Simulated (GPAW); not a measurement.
# Cost against accuracy in the optics of ZnS

Aim: to see which settings the spectrum of ZnS depends on, and what each costs. The cell comes from an older database entry, whose edges can differ from later determinations, mostly by under a per cent.

Calculated with GPAW 26.7.0; DFT, PBE, plane-wave PAW (GPAW data sets), scalar-relativistic, RPA, optical limit.

The database entry behind the starting cell differs from later determinations by our own check (about 0.1 % short), so it need not match the best structure at ambient conditions.

### Step 1. The starting structure

It takes space group F-43m (No. 216, cubic). Conventional cell: a = 5.404 Å, b = 5.404 Å, c = 5.404 Å, α = 90.00°, β = 90.00°, γ = 90.00°. Nearest to Zn lie 4 S at 2.34 Å. S has 4 Zn at 2.34 Å nearest. Farther neighbours and most contacts between anions are not listed.

### Step 2. Ground state

The self-consistent density comes first; it also tells whether there is a gap, which decides the occupations and the need for a Drude term.

This step: DFT, PBE, plane-wave PAW (GPAW data sets), scalar-relativistic, ground state (GPAW 26.7.0).

gs.py reads:

```python
from ase import Atoms
from ase.dft.bandgap import bandgap
from gpaw import GPAW, PW, FermiDirac

atoms = Atoms(['Zn', 'S'],
              cell=[[0.000000000000, 2.702000000000, 2.702000000000],
                    [2.702000000000, 0.000000000000, 2.702000000000],
                    [2.702000000000, 2.702000000000, 0.000000000000]],
              scaled_positions=[[0.750000000000, 0.750000000000, 0.750000000000],
                                [0.000000000000, 0.000000000000, 0.000000000000]],
              pbc=[True, True, True])
atoms.calc = GPAW(mode=PW(550), xc='PBE', kpts={'size': (8, 8, 8), 'gamma': True},
                  occupations=FermiDirac(0.05), maxiter=150, txt='gs.txt')
print('energy (eV)', atoms.get_potential_energy())
print('Fermi level (eV)', atoms.calc.get_fermi_level())
print('valence electrons', atoms.calc.get_number_of_electrons())
print('gap (eV)', bandgap(atoms.calc, output=None)[0])
print('direct gap (eV)', bandgap(atoms.calc, direct=True, output=None)[0])
atoms.calc.write('gs.gpw')
```

On the command line:

```sh
$ OMP_NUM_THREADS=1 python gs.py
```

Numbers of over 12 decimals in the logs are rounded to 6 here.

The program printed:

```text
__  _  _
 | _ |_)|_||  |
 |__||  | ||/\| - 26.7.0

Versions:
  Python: 3.12.14
  ASE:    3.29.0
  Numpy:  2.5.5
  Scipy:  1.18.1
  Libxc:  7.0.0

Input parameters:
  mode=PW(ecut=550.0),
  kpts=MonkhorstPack(size=(8, 8, 8), gamma=True),
  maxiter=150,
  occupations=Occupations(name='fermi-dirac', width=0.05, fixmagmom=False),
  xc=XC(name='PBE')

Diagonalizing LCAO Hamiltonian
Converting LCAO to pw mode

[...]
|          1 |        -2.562 |     2.000 |
|          2 |        -2.562 |     2.000 |
[...]
|         11 |        10.122 |     0.000 |
|         12 |        10.122 |     0.000 |

Gap: 2.105 eV
Transition (v -> c):
  (s=0, k=0, n=8, [0.00, 0.00, 0.00]) -> (s=0, k=0, n=9, [0.00, 0.00, 0.00])
No difference between direct/indirect transitions

--- standard output ---
energy (eV) -6.920834
Fermi level (eV) 4.697028
valence electrons 18.0
gap (eV) 2.104846
direct gap (eV) 2.104846
[key lines of the parts left out:]
Converged in 9 steps
Free energy:      -6.920834
dipole moment: (-14.584137, -14.584137, -14.584137)  # |e|*Ang
```

It took 10 s on 1 thread of Arm Neoverse V1, shared host; peak memory 0.14 GiB.

This step gave:

| Property | Result |
| --- | --- |
| energy | -6.921 eV |
| Fermi energy | 4.697 eV |
| gap on the k-mesh | 2.105 eV |
| direct gap on the mesh | 2.105 eV |
| electrons | 18 |

There is a gap, 2.10 eV on this mesh (points off the mesh can give less), so no carriers' term is needed.

### Step 3. Bands for the response

At the fixed density, many empty bands are solved on the mesh of the response, since the spectrum sums over them.

This step: DFT, PBE, plane-wave PAW (GPAW data sets), scalar-relativistic, bands at fixed density (GPAW 26.7.0).

nscf.py reads:

```python
from ase.dft.bandgap import bandgap
from gpaw import GPAW, FermiDirac

calc = GPAW('gs.gpw').fixed_density(kpts={'size': (13, 13, 13), 'gamma': True}, nbands=39, convergence={'bands': 33},
                                    occupations=FermiDirac(0.001), txt='nscf.txt')
print('gap (eV)', bandgap(calc, output=None)[0])
print('direct gap (eV)', bandgap(calc, direct=True, output=None)[0])
print('top band over the Fermi level (eV)', min(calc.get_eigenvalues(kpt=k)[32] for k in range(len(calc.get_ibz_k_points()))) - calc.get_fermi_level())
calc.write('full.gpw', mode='all')
```

On the command line:

```sh
$ OMP_NUM_THREADS=1 python nscf.py
```

The program printed:

```text
Diagonalizing LCAO Hamiltonian
Converting LCAO to pw mode
convergence criteria:
- Maximum integral of absolute [eigenst]ate change: 4e-08 eV^2 / valence electron
maximum number of iterations: 150

SCF iterations
|iter     |      energy | eigst |  dens |
|iter:   1||             | +3.63 |       |
|iter:   2||             | +2.45 |       |
|iter:   3||             | +1.62 |       |
[...]
|iter:  24||             | -6.90 |       |
|iter:  25||             | -7.25 |       |
|iter:  26||             | -7.64c|       |
SCF steps: 26
  __  _  _
 | _ |_)|_||  |
 |__||  | ||/\| - 26.7.0

Versions:
  Python: 3.12.14
  ASE:    3.29.0
  Numpy:  2.5.5
  Scipy:  1.18.1
  Libxc:  7.0.0

Input parameters:
  mode=PW(ecut=550.0),
  convergence={'bands': 33},
  gpts=array([21, 21, 21]),
  kpts=MonkhorstPack(size=(13, 13, 13), gamma=True),
  maxiter=150,
  nbands=39,
  occupations=Occupations(name='fermi-dirac', width=0.001, fixmagmom=False),
  parallel={},
  xc=XC(name='PBE')

--- standard output ---
gap (eV) 2.104846
direct gap (eV) 2.104846
top band over the Fermi level (eV) 32.474570
```

The job ended after 3.2 min (1 thread; peak memory 0.22 GiB).

### Step 4. Dielectric function, RPA

Transitions between filled and empty bands, summed over the zone, give the optical response, so mesh, band count and broadening shape it.

The induced potential is part of this response.

This step: DFT, PBE, plane-wave PAW (GPAW data sets), scalar-relativistic, RPA, optical limit (GPAW 26.7.0).

df.py reads:

```python
from gpaw.response.df import DielectricFunction

df = DielectricFunction('full.gpw', frequencies={'type': 'nonlinear', 'domega0': 0.03, 'omega2': 8},
                        ecut=70,
                        eta=0.12,
                        nbands=33,
                        txt='df.txt')
for direction in ['x']:
    df.get_dielectric_function(xc='RPA', direction=direction, filename=f'df_{direction}.csv')
```

On the command line:

```sh
$ OMP_NUM_THREADS=1 python df.py
```

The program printed:

```text
Using integrator: PointIntegrator
NonLinearFrequencyDescriptor(from 0.000 to 54.352 eV, 476 points)
Nonperiodic BCs:  [False False False]
Using integrator: PointIntegrator
NonLinearFrequencyDescriptor(from 0.000 to 54.352 eV, 476 points)
Nonperiodic BCs:  [False False False]

Calculating chi0 body with:
    Ground state adapter containing:
    Number of spins: 1
    Number of kpoints: 2197
    Number of irreducible kpoints: 84
    Number of completely occupied states: 9
    Number of partially occupied states: 9

    Linear response parametrization:
    q_c: [0.0, 0.0, 0.0]
[...]
Calculating chi0 optical extensions with:
    Ground state adapter containing:
    Number of spins: 1
    Number of kpoints: 2197
    Number of irreducible kpoints: 84
    Number of completely occupied states: 9
    Number of partially occupied states: 9

    Linear response parametrization:
    Number of frequency points: 476
    Planewave cutoff: 70.0
    Number of bands: 33
    Number of planewaves: 59
    Broadening (eta): 0.12
Integrating chi0 head and wings.

Symmetries of q_c:
    Direct symmetries (Uq -> q): 24
    Indirect symmetries (TUq -> q): 24
In total 48 allowed symmetries.

84 groups of equivalent kpoints. 96.176604% reduction.

Integral kind: spectral function wings
```

The job ended after 13 s (1 thread; peak memory 0.3 GiB).

This step gave:

| Property | Result |
| --- | --- |
| electronic dielectric constant ε∞, mean over x, y and z (by symmetry where fewer were run) | 5.576 |
| main peak of Im epsilon, first axis | 5.936 eV |

Values under the direct gap are tails of Lorentzian lines. The Im ε, E ∥ x by photon energy; read off at these points:

```tsv
photon energy (eV)	Im ε, E ∥ x
0.00	0
0.50	0.0201
1.00	0.0451
1.50	0.0880
2.00	0.339
2.50	1.03
3.00	1.30
3.50	2.18
4.00	3.06
4.50	5.69
4.61	6.38
5.00	4.82
5.50	5.30
5.92	12.3
6.00	11.7
6.33	10.8
6.50	8.07
7.00	4.75
7.50	6.06
7.61	6.27
8.00	5.65
8.50	5.07
9.00	3.66
9.50	2.95
10.00	2.37
10.50	2.39
11.00	2.13
11.50	1.77
12.00	1.53
12.50	1.65
13.00	1.31
13.50	1.18
```

The most distinct maxima of the Im ε, E ∥ x lie at 4.61, 5.92 and 7.61 eV, the highest at 5.92 eV. 

### Step 5. ALDA kernel with scissors of 2 eV

The adiabatic LDA kernel adds short-range exchange and correlation to the response; in crystals it binds no excitons.

This step: DFT, PBE, plane-wave PAW (GPAW data sets), scalar-relativistic, linear-response TDDFT with the ALDA kernel, optical limit (GPAW 26.7.0).

df.py, as its differences from that of step 4:

```diff
@@ -6,4 +6,5 @@
                         nbands=33,
+                        eshift=2,
                         txt='df.txt')
 for direction in ['x']:
-    df.get_dielectric_function(xc='RPA', direction=direction, filename=f'df_{direction}.csv')
+    df.get_dielectric_function(xc='ALDA', direction=direction, filename=f'df_{direction}.csv')
```

On the command line:

```sh
$ OMP_NUM_THREADS=1 python df.py
```

The program printed:

```text
Using integrator: PointIntegrator
NonLinearFrequencyDescriptor(from 0.000 to 54.352 eV, 476 points)
Nonperiodic BCs:  [False False False]
Using integrator: PointIntegrator
NonLinearFrequencyDescriptor(from 0.000 to 54.352 eV, 476 points)
Nonperiodic BCs:  [False False False]

Calculating chi0 body with:
    Ground state adapter containing:
    Number of spins: 1
    Number of kpoints: 2197
    Number of irreducible kpoints: 84
    Number of completely occupied states: 9
    Number of partially occupied states: 9

    Linear response parametrization:
    q_c: [0.0, 0.0, 0.0]
[...]
Calculating chi0 optical extensions with:
    Ground state adapter containing:
    Number of spins: 1
    Number of kpoints: 2197
    Number of irreducible kpoints: 84
    Number of completely occupied states: 9
    Number of partially occupied states: 9

    Linear response parametrization:
    Number of frequency points: 476
    Planewave cutoff: 70.0
    Number of bands: 33
    Number of planewaves: 59
    Broadening (eta): 0.12
Integrating chi0 head and wings.

Symmetries of q_c:
    Direct symmetries (Uq -> q): 24
    Indirect symmetries (TUq -> q): 24
In total 48 allowed symmetries.

84 groups of equivalent kpoints. 96.176604% reduction.

Integral kind: spectral function wings
```

Elapsed: 14 s, on 1 thread; peak memory 0.58 GiB.

Read-outs, printed or worked out from the files:

- electronic dielectric constant ε∞, mean over x, y and z (by symmetry where fewer were run): 4.637
- main peak of Im epsilon, first axis: 7.916 eV

The runs together. Table of Im ε by photon energy; read off at these points:

```tsv
photon energy (eV)	base run	ALDA kernel with scissors of 2 eV
0.000	0	0
0.250	0.00979	0.00355
0.500	0.0201	0.00716
0.750	0.0315	0.0109
1.000	0.0451	0.0148
1.250	0.0624	0.0190
1.500	0.0880	0.0236
1.750	0.138	0.0286
2.000	0.339	0.0343
2.250	0.416	0.0410
2.500	1.03	0.0488
2.750	1.05	0.0584
3.000	1.30	0.0706
3.250	1.49	0.0874
3.500	2.18	0.113
3.750	2.39	0.165
4.000	3.06	0.377
4.250	4.85	0.460
4.500	5.69	1.12
4.607	6.38	1.43
4.750	5.36	1.15
5.000	4.82	1.42
5.250	5.35	1.68
5.500	5.30	2.43
5.750	8.84	2.66
5.918	12.3	2.80
6.000	11.7	3.57
6.250	10.2	5.43
6.334	10.9	5.13
6.500	8.07	6.43
6.750	5.36	5.86
7.000	4.75	5.28
7.250	5.04	5.97
7.500	6.06	5.95
7.612	6.27	6.82
7.750	6.12	10.2
7.907	5.99	13.3
8.000	5.65	12.2
8.250	4.90	10.6
8.500	5.07	7.94
8.750	4.07	5.37
9.000	3.66	4.81
9.250	3.60	5.37
9.500	2.95	6.39
9.750	2.63	6.36
10.000	2.37	5.80
10.250	2.25	5.13
10.500	2.39	5.22
10.750	2.40	4.09
11.000	2.13	3.77
11.250	2.09	3.63
11.500	1.77	3.00
11.750	1.62	2.70
12.000	1.53	2.44
12.250	1.57	2.38
12.500	1.65	2.52
12.750	1.40	2.51
13.000	1.31	2.12
13.250	1.28	2.11
13.500	1.18	1.77
13.750	1.04	1.65
```

ε∞ goes from 5.58 to 4.64 and the main peak goes from 5.94 to 7.92 eV, at about the same cost with the bands' step included (this step alone took 14 s, against 13 s). Kernel and scissors change together here, so their effects are mixed.

### Step 6. Outcome

```
electronic dielectric constant ε∞, mean over x, y and z (by symmetry where fewer were run) (RPA) : 5.58
main peak of Im epsilon, first axis                                                              : 5.94 eV
```

In words: ε∞ moves in “ALDA kernel with scissors of 2 eV” (-17 %). On the mesh the gap is 2.10 eV and the least direct gap 2.10 eV. In the base spectrum excitons and phonon-assisted transitions are missing; PBE gaps are as a rule too small, which pulls the onset down and ε∞ up. The sum runs over mesh points, so small or evenly spaced maxima can still be ripples of the mesh. In this version of GPAW the matrix elements of the optical limit are incomplete, which can lower ε − 1 by up to a tenth where first-row anions or d states rule, and shift it by more in d metals.

[Machine, clock and banner lines and Python warnings are left out of the logs.]

[Logs are printed without paths, hosts, clocks, repeated set-up lines and the standing remarks that a program may print on its own settings, such as how far it seeks lower states.]

[Hosts, paths, dates, database ids (printed as entryN), source tags and the programs' standing remarks are cut or masked in the printed files.]
